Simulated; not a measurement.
# Static equation of state of ThTi2O6 (C2/m) (108 atoms)

The cell holds 108 atoms: 12 Th, 24 Ti and 72 O. Its edges and angles: a = 9.938 Å, b = 11.512 Å, c = 14.181 Å, α = 90.0°, β = 119.2°, γ = 90.0°. It derives from ThTi2O6 (C2/m), repeated 1×3×2. The starting structure: ThTi2O6, space group C2/m, structure from the Crystallography Open Database, 1 x 3 x 2 conventional cells; every coordinate displaced by a Gaussian of 0.02 Å.

Calculated with an electronic-structure code: Kohn-Sham DFT, PBE, PAW (set soft_2), plane waves; cutoff 420 eV, Γ point, gaussian smearing of 0.05 eV. Cell and atoms were relaxed first, to V0 = 13.119 Å³ an atom at a residual P0 = 0.006 GPa. The cell was then scaled evenly, and the atoms were relaxed at each volume.

| volume (Å³/atom) | pressure (GPa) |
| --- | --- |
| 12.726 | 4.797 |
| 12.923 | ? |
| 13.513 | -4.184 |
| 13.775 | -6.729 |

**Question.** Fit the third-order Birch–Murnaghan equation to the rows given and interpolate to the withheld row.

Worked fit:

Take the Eulerian strain f = ½[(V0/V)^(2/3) − 1] and the normalised pressure F = (P − P0) / [3f(1 + 2f)^(5/2)]. The third-order Birch–Murnaghan equation is then the line F = B0 + (3/2)B0(B′ − 4) f, so u = f and v = F.

```
      u = f  v = F (GPa)
  0.0102569      148.013
-0.00975648      150.375
 -0.0160018      152.183
```

With n = 3: mean u = -0.00516715, mean v = 150.190, Σ(u − ū)² = 3.764e-4, Σ(u − ū)(v − v̄) = -0.056017. Slope b = -0.056017 / 3.764e-4 = -148.84; intercept a = v̄ − b ū = 149.42.

So B0 = a = 149 GPa and B′ = 4 + 2b/(3a) = 3.34. At the withheld volume f = 0.005063, F = a + b f = 148.7 GPa, and P = P0 + 3f(1 + 2f)^(5/2) F.

Prediction at 12.923: 2.322 GPa. The run gave 2.331 GPa, so the fit is low by 0.0093 GPa (0.40 % of the value).

B′ = 3.3 lies in the range of 3 to 6 that is common for dense crystals. Among the rows given, the largest miss of the fit is at 13.775, by 0.017 GPa (0.15 % of the range of the table).

Limits: Static cells at zero temperature; the cell shape is held. The program notes that the SCF threshold of these relaxations is loose for the stress. Only the Γ point is sampled, in a cell whose shortest periodic width is 9 Å.

Measured cost of this study's runs, whether or not they are used above (PBE, ThTi2O6, 108 atoms, k-mesh 1×1×1, cutoff 420 eV), all on 4 threads of Intel Xeon Platinum 8488C (Sapphire Rapids), shared host:

| run | runs | wall time |
| --- | --- | --- |
| SCF and DOS | 1 | 25 s |
| relaxation of atoms | 4 | 46 to 66 s each |

[Logs are printed without paths, hosts, clocks, repeated set-up lines and the standing remarks that a program may print on its own settings, such as how far it seeks lower states.]

[Hosts, paths, dates, database ids (printed as entryN), source tags and the programs' standing remarks are cut or masked in the printed files.]
